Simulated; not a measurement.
System: CrIr3, space group P6_3/mmc.

```xyz
8
Lattice="5.4254 0.0000 0.0000 -2.7127 4.6985 0.0000 0.0000 0.0000 4.3190" Properties=species:S:1:pos:R:3 pbc="T T T"
Cr    2.7127    1.5662    1.0798
Cr    0.0000    3.1323    3.2393
Ir    1.3659    0.7886    3.2393
Ir    4.0595    0.7886    3.2393
Ir    2.7127    3.1213    3.2393
Ir    1.3468    3.9099    1.0798
Ir   -1.3468    3.9099    1.0798
Ir    0.0000    1.5772    1.0798
```

Computed with an electronic-structure code: PBEsol; plane-wave spin-polarised DFT, collinear, default PAW files, self-consistent single point. Settings: cutoff 420 eV, 8×8×10 k-mesh, Fermi-Dirac occupations, smearing width 0.05 eV, search for lower states off, initial order antiferro +-, supercell matrix ([1, 0, 0], [0, 1, 0], [0, 0, 1]), start orbitals atoms, PAW set soft 2, starting moments 2.5 -2.5 0 0 0 0 0 0 μB. Functional: PBEsol. The cell is a computed entry of a database, at its computed volume; whether it is the phase that this substance takes at low temperature was not checked, so the results belong to this structure alone. The program's own search for lower states was off in the run that this rests on.

In doubt: warnings of the run leave room for a lower electronic state, so energies may not be the lowest and differences between runs may mislead.

Predict the site moment.

Opposed moments of equal size cancel, so the cell has no net moment. Symmetry leaves 2 kinds of site among the 8 atoms, and equivalent atoms carry values of equal size. Of the site moment by atom, the largest in size is -0.415 μB, on Cr2.

Site moment by atom:

| atom | site moment (μB) |
| --- | --- |
| Cr1 | 0.415 |
| Cr2 | -0.415 |
| Ir3 | -0.005 |
| Ir4 | -0.005 |
| Ir5 | -0.005 |
| Ir6 | 0.005 |
| Ir7 | 0.005 |
| Ir8 | 0.005 |

The run (SCF, PBEsol, spin-polarised, CrIr3, 8 atoms, k-mesh 8×8×10, cutoff 420 eV) took 89 s on 4 threads of Arm Neoverse V1, shared host.

[Logs and program files are shortened in this print: banners, set-up blocks, solver, clock and traceback lines can be left out without a mark of their own.]

[Logs are printed without paths, hosts, clocks, repeated set-up lines and the standing remarks that a program may print on its own settings, such as how far it seeks lower states.]

[Hosts, paths, dates, database ids (printed as entryN), source tags and the programs' standing remarks are cut or masked in the printed files.]

[Where a cell is said to come from a database of computed structures, the database is the Materials Project.]
